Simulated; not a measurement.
# Li_B in BAs (F-43m), charge −2, part 2 of 2

One charge state (−2) of a substitutional impurity in BAs (F-43m), run in a cell of 64 host atoms with 1 B taken out and 1 Li put in.

Plane-wave PAW DFT, PBE; relaxation and single points of a defect supercell at fixed charge in a uniform background.

So far: Starting point; Relaxing the atoms, PBE.

## Step 3: Single point on the relaxed structure

Level of this step: plane-wave PAW DFT, PBE; single point of a charged defect supercell on the structure relaxed with PBE; PAW set soft_1.

The relaxed structure is kept and the sampling changed to a 2×2×2 shifted mesh. This run also reports how far each state near the gap is spread.

The sampling is now a 2×2×2 shifted mesh.

qm2.point/input.yaml

```yaml
crystal:
  checkpoint: "../qm2.relax_smeared.run"
  host: checkpoint
total_charge: -2
basis:
  ecutwfc: 420
  xc_grid: 2
hamiltonian:
  xc: pbe
  pseudopotentials: { kind: paw, paw: { folder: soft_1 } }
kpoints:
  mp_grid: { grid: [2, 2, 2], shift: [0.5, 0.5, 0.5] }
scf:
  occupations: { method: fermi_dirac, width: 0.01 }
  max_iter: 80
output:
  forces: true
  eigenvalues: true
  charged_corrections:
    epsilon: 9.86
    static_epsilon: 9.94
    defect_position: [0.5, 0.5, 0.5]
  eigenstates: { localisation: true }
  populations: true
  band_densities: [{ bands: [v1, v1] }, { bands: [c1, c1] }]
  write_density: true
  write_potential: true
  volumetric_format: npy
  elf: true
checkpoint:
  read: "../qm2.relax_smeared.run"
  write: "../qm2.point.run"
  compress: false
  write_wavefunctions: false
  write_every: 100000
```

Run with:

```sh
$ dft run input.yaml --threads 4 --pin off --max-ram 7536MiB --backend cpu --events-out ev --progress --plain --runs-dir out
```

Numbers of over 12 decimals in the logs are rounded to 6 here.

Log:

```text
[...]
Warning: at least one further symmetry operation maps every atom of the structure, as the run holds it, onto an atom to within 3.01e-5 (fractional), and is not used: no operation is sought that the atoms, as the run holds them, miss by more than 2.00e-5, [...]
crystal.checkpoint: the structure is that of <dir>, a `relax` run, at its step 6: its result, under pbe at a charge of -2 e; 64 atoms read, 0 with a starting moment; crystal.structure_sha256 for this input is
[...]
Crystal: 64 atoms, lattice volume = 889.892 Å³
Basis set: ecut = 420 eV, 17365 PW (Γ), exchange–correlation on 144×144×144 points (8 copies of the dense FFT grid, shifted against one another)
Bands: 353, of which v1, the nominal top of the filled ones, is band 289 counted from 1 (288 counted from 0)
Symmetry: 1 space group operations
[...]
k-points: 4 of 8 (time reversal used)
[...]
SCF iter   7: F=-160413.482306 eV  HF=-160413.482306 eV  |F-HF|=1.99e-8  |Δ(HF+E_count)|=   2.77e-6  Δρ=2.75e-6  dr2=9.58e-8  ethr=1.73e-11  ⟨swp⟩=7.0  Hψ=9391  notcnv=0
SCF 1 converged in 7 iterations: F = -160413.482306 eV  dr2 = 9.58e-8
[...]
SCF converged after 7 iterations
Free energy (F): -160413.482306 eV
[...]
Internal energy: -160413.482306 eV  (E = F + TS)
E sigma→0 (E₀):  -160413.482306 eV
Fermi energy:    11.169795 eV
[...]
--- Forces (eV/Å), atoms counted from 1 ---
  atom   1  B      0.00051088     0.00022152    -0.00003956
  atom   2  B      0.00511767     0.02235616    -0.02177542
  [... 5 atoms left out ...]
  atom   8  As     0.17280133     0.17350187    -0.17421056
  [... 3 atoms left out ...]
  atom  12  B     -0.00777438     0.00716624     0.00725993
  [... 6 atoms left out ...]
  atom  19  B     -0.00737077    -0.00709437    -0.00703639
  [... 11 atoms left out ...]
  atom  31  As     0.17273669    -0.17284498     0.17261642
  [... 2 atoms left out ...]
  atom  34  B      0.00787705    -0.00697486     0.00748879
  [... 7 atoms left out ...]
  atom  42  B     -0.00806376     0.00743831     0.00758003
  [... 1 atom left out ...]
  atom  44  B      0.00679051    -0.00772600     0.00750543
  [... 1 atom left out ...]
  atom  46  As    -0.17416283    -0.17426062    -0.17373330
  [... 6 atoms left out ...]
  atom  53  As    -0.17263272     0.17273996     0.17383899
  [... 3 atoms left out ...]
  atom  57  Li    -0.00029648    -0.00018324    -0.00053606
  [... 7 atoms left out ...]
  max |Σ_I F_I| component: 6.16e-7 eV/Å
--- Charged-cell corrections in eV (Makov–Payne, q = -2.000 e, ε = 9.860 of the electrons, 9.940 with the ions) ---
[...]
E_corr1          = +0.861584  (monopole, q²α_M/2εL)
  F Makov-Payne    = n/a  (the rows are of the electrons' constant alone; dft place-levels tells what screens the charge)
[...]
--- Band table (eV) ---
[...]
[... further k-points left out ...]
--- Löwdin populations: 64 sites ---
  site symbol       q [e]
     0      B      3.6093
     1      B      3.6083
  [... 5 atoms left out ...]
     7     As     14.8716
  [... 3 atoms left out ...]
    11      B      3.6000
  [... 6 atoms left out ...]
    18      B      3.6000
  [... 11 atoms left out ...]
    30     As     14.8715
  [... 2 atoms left out ...]
    33      B      3.6000
  [... 7 atoms left out ...]
    41      B      3.6000
  [... 1 atom left out ...]
    43      B      3.6000
  [... 1 atom left out ...]
    45     As     14.8716
  [... 6 atoms left out ...]
    52     As     14.8715
  [... 3 atoms left out ...]
    56     Li      2.3621
  [... 7 atoms left out ...]
  spilling = 0.002311 (of n_electrons = 578.000000)
--- Band densities, each state counted as filled ---
  window                                       electrons  max residual (eV)  cut levels
  bands: [v1, v1]                               2.000000            4.5e-10           4
  bands: [c1, c1]                               2.000000             1.7e-4           4
```

Elapsed: 93 s, on 4 threads of Arm Neoverse V2, shared host; peak memory 5.2 GiB; 6.1 min of CPU time.

Under PBE at a 2×2×2 shifted mesh the largest force component on this structure is 0.17 eV/Å, so it isn't at rest in these settings.

From eigenstates.tsv, first k-point; energies on the run's zero. The participation number counts the atoms that a state is spread over, of 64; bands count from 0.

```
spin  band  energy (eV)  occupation  participation  largest share on  share
both   283        9.110        2.00           54.6               B27   0.02
both   284        9.574        2.00           50.0              As31   0.04
both   285        9.574        2.00           50.0              As46   0.05
both   286        9.704        2.00            7.2               As8   0.33
both   287       10.395        2.00           16.8              As31   0.17
both   288       10.395        2.00           16.8              As46   0.17
both   289       11.945        0.00           58.5               B26   0.03
both   290       11.945        0.00           58.5                B3   0.03
both   291       12.031        0.00           57.6                B1   0.04
both   292       12.380        0.00           60.5                B2   0.03
both   293       12.380        0.00           60.5                B3   0.02
```

Under PBE at the first k-point of a 2×2×2 shifted mesh, the highest filled state is spread over 17 of 64 atoms, and the lowest empty one, 1.55 eV above it, is spread over 58 of 64 atoms.

Löwdin populations of the atoms near the centre, and their excess over far atoms of the same element, which can also hold differences between inequivalent host sites (the log counts sites from 0):

```
atom  distance from the centre (Å)  electrons  excess
Li57                          0.00      2.362       -
 As8                          2.21     14.872   0.487
As46                          2.21     14.872   0.487
As31                          2.21     14.872   0.487
As53                          2.21     14.872   0.487
 B12                          3.43      3.600  -0.017
 B34                          3.43      3.600  -0.017
 B42                          3.43      3.600  -0.017
```

Smooth density of the highest filled band in the ac plane at fractional y = 0.500, through the centre, with atoms of B and Li within 0.45 Å of it.

Ten even steps from '_' (0.00 × 1e-2 Å⁻³) to '@' (1.89 × 1e-2 Å⁻³), each cell a mean:
```
****--..________________________________________::++##
++--::__________________________________________..::==
....__....::..____________________________..::..__....
______..--==--..________________________::====::..____
______::==****......________________....--##++--..____
______..::====----..________________::==--++--::______
__________..::**++..________________--**++....________
__________..::--::..::----::::--::....::--..__________
__________________::++##**++++####==..________________
________________..==%%@@%%****@@@@##--________________
________________..==##%%##****##%%**--..______________
________________..--++****##******==::..______________
________________..==**##********##++::..______________
________________..==%%@@##****%%@@**--..______________
________________..--##@@##****%%%%**::________________
____________........--++==--==++==::........__________
____________--++--................__::++++..__________
________..::::++++..________________--**==::::..______
______..--****::::..________________..::--##++::..____
______::==++==..________________________::++++--..____
______..::--::__________________________..::--::..____
--::..__....______________________________....____..::
**++::..________________________________________..--**
++**==..________________________________________::++**
```
Columns run along a (9.6 Å), rows up along c (9.6 Å). Atoms in or near the plane, at fractional coordinates: B at (0.00, 0.00), B at (0.25, 0.25), B at (0.00, 0.50), B at (0.25, 0.75), B at (0.50, 0.00), B at (0.75, 0.25), Li at (0.50, 0.50), B at (0.75, 0.75).

Smooth density of the lowest empty band in the ac plane at fractional y = 0.500, through the centre, with atoms of B and Li within 0.45 Å of it.

Values in units of 1e-3 Å⁻³, 13 rows by 16 columns, each cell a mean:
```
2.9 2.3 3.0 3.6 3.4 2.5 1.4 1.6 1.9 1.2 2.1 3.2 3.6 3.3 2.3 2.7
3.2 1.8 1.1 2.3 2.5 1.4 1.6 2.4 2.6 1.9 1.3 2.2 2.6 1.4 1.3 2.8
4.0 2.9 2.1 4.2 4.2 1.9 1.9 2.8 2.9 2.2 1.5 3.6 4.5 2.7 2.4 3.8
3.6 2.8 2.4 4.1 3.6 2.1 1.5 1.9 2.0 1.6 1.6 3.4 4.1 3.0 2.4 3.4
2.2 1.8 1.2 1.6 1.7 1.0 0.8 0.9 0.9 0.8 0.8 1.5 1.8 1.2 1.5 2.1
1.1 1.6 2.4 2.5 1.9 1.1 0.4 0.2 0.2 0.3 0.8 1.6 2.3 2.5 1.8 1.3
1.5 2.3 2.9 2.9 2.2 1.2 0.4 0.1 0.1 0.2 0.9 1.8 2.7 3.0 2.4 1.9
1.2 1.4 2.0 2.2 1.7 1.0 0.5 0.3 0.3 0.4 0.8 1.5 2.1 2.2 1.6 1.2
2.7 2.0 1.3 2.0 2.2 1.2 0.9 1.1 1.2 1.0 1.0 1.9 2.3 1.3 1.7 2.6
3.8 2.9 2.8 4.6 3.8 2.3 1.7 2.2 2.3 1.9 1.8 3.7 4.4 3.5 2.6 3.6
3.9 2.6 1.6 3.5 3.9 1.6 1.8 2.9 3.0 2.3 1.3 3.1 4.1 2.0 2.1 3.6
3.0 1.6 1.5 2.5 2.6 1.7 1.5 2.2 2.4 1.6 1.5 2.3 2.7 1.8 1.4 2.6
2.7 2.7 3.4 3.9 3.6 2.7 1.4 1.3 1.6 1.2 2.2 3.4 3.9 3.7 2.8 2.8
```
Columns run along a (9.6 Å), rows up along c (9.6 Å). Atoms in or near the plane, at fractional coordinates: B at (0.00, 0.00), B at (0.25, 0.25), B at (0.00, 0.50), B at (0.25, 0.75), B at (0.50, 0.00), B at (0.75, 0.25), Li at (0.50, 0.50), B at (0.75, 0.75).

Electrostatic potential energy in the ac plane at fractional y = 0.500, through the centre, with atoms of B and Li within 0.45 Å of it. With pseudopotentials it is smooth inside the atoms' cores, unlike the true potential.

Ten even steps from '0' (-31 eV) to '9' (13 eV), each cell a mean:
```
037999999998301589999999861
678999999998766899999999987
999889999889999988999998899
999898888889999998888888999
999986236899999999842479999
999983003899999999610069999
999984015899999999720179999
999988668999999999876789999
999889999999999999999998899
888899999999999999999999888
258999999999756899999999973
017999999998412699999999850
037999999998523799999999861
678999999999878999999999986
999889999999999999999998899
999888889999999999988888999
999986336999999999853489999
999983003899999999610069999
999984004899999999720169999
999987668899999999875689999
999889999889999988999998899
888899999989888888999998888
258999999998523799999999973
017999999997200489999999850
```
Columns run along a (9.6 Å; values clipped at the 3rd and 97th percentile), rows up along c (9.6 Å). Atoms in or near the plane, at fractional coordinates: B at (0.00, 0.00), B at (0.25, 0.25), B at (0.00, 0.50), B at (0.25, 0.75), B at (0.50, 0.00), B at (0.75, 0.25), Li at (0.50, 0.50), B at (0.75, 0.75).

From the caveats of place-levels on the PBE run of this state at a 2×2×2 shifted mesh, each cut to its opening words:

- charge −2: it parts from the run at its places by a charge that spreads by about 2.6 Å along one vector (1.7 Å or more is wide), by its potential at epsilon 9.86, taken [...]
- charge −2: its alignment with the host at atomic sites is doubtful: the mean over the far sites moves by -0.1071 eV from their farther parts to their nearer, more than [...]

## Step 4: Outcome

```json
{
  "charge": "−2",
  "total moment": "none, the run has no spin polarisation",
  "energy gained in the first finished relaxation of this state as set up": "1.11 eV, from the randomly displaced start",
  "largest displacement from the ideal sites": "0.13 Å",
  "neighbours of Li57": "As 2.21, As 2.21, As 2.21, As 2.21, B 3.43, B 3.43, B 3.43, B 3.43, B 3.43, B 3.43, B 3.43, B 3.43, B 3.43, B 3.43 Å",
  "move of Li57 off its site": "0.00 Å",
  "highest filled state at the first k-point": "spread over 17 of 64 atoms",
  "lowest empty state at the first k-point": "1.55 eV above it, spread over 58 of 64 atoms"
}
```

**Reading.** At charge −2 the cell relaxes by 1.11 eV from its start (a figure that depends in part on that start) in its first finished relaxation; after the last one (PBE) atoms stand up to 0.13 Å from the ideal sites; at the first k-point the highest filled state is spread over 17 of 64 atoms and the lowest empty one lies 1.55 eV above it. place-levels (PBE) holds charge −2 at 0 μB. The energy fell by 1.113 eV from the randomly displaced start; against the sites as typed, As46 ends farthest off, by 0.13 Å, once the mean shift is taken out. Against a neutral run at the same places, place-levels reads the difference in charge as wide (2.56 Å where it is widest against the cell, wide from 1.67 Å); the carrier so read can be that of either run. Limits: PBE makes the gap too small and tends to spread out bound carriers; force components of up to 0.17 eV/Å remain in a run at the final settings.

[Logs are printed without paths, hosts, clocks, repeated set-up lines and the standing remarks that a program may print on its own settings, such as how far it seeks lower states.]

[Hosts, paths, dates, database ids (printed as entryN), source tags and the programs' standing remarks are cut or masked in the printed files.]

[A defect's name tells the site on which it was built; relaxed atoms can leave that site.]

[For some hosts the program warned that the k-mesh of the response run may be too coarse for force constants and the static dielectric constant; such warnings are not shown here.]
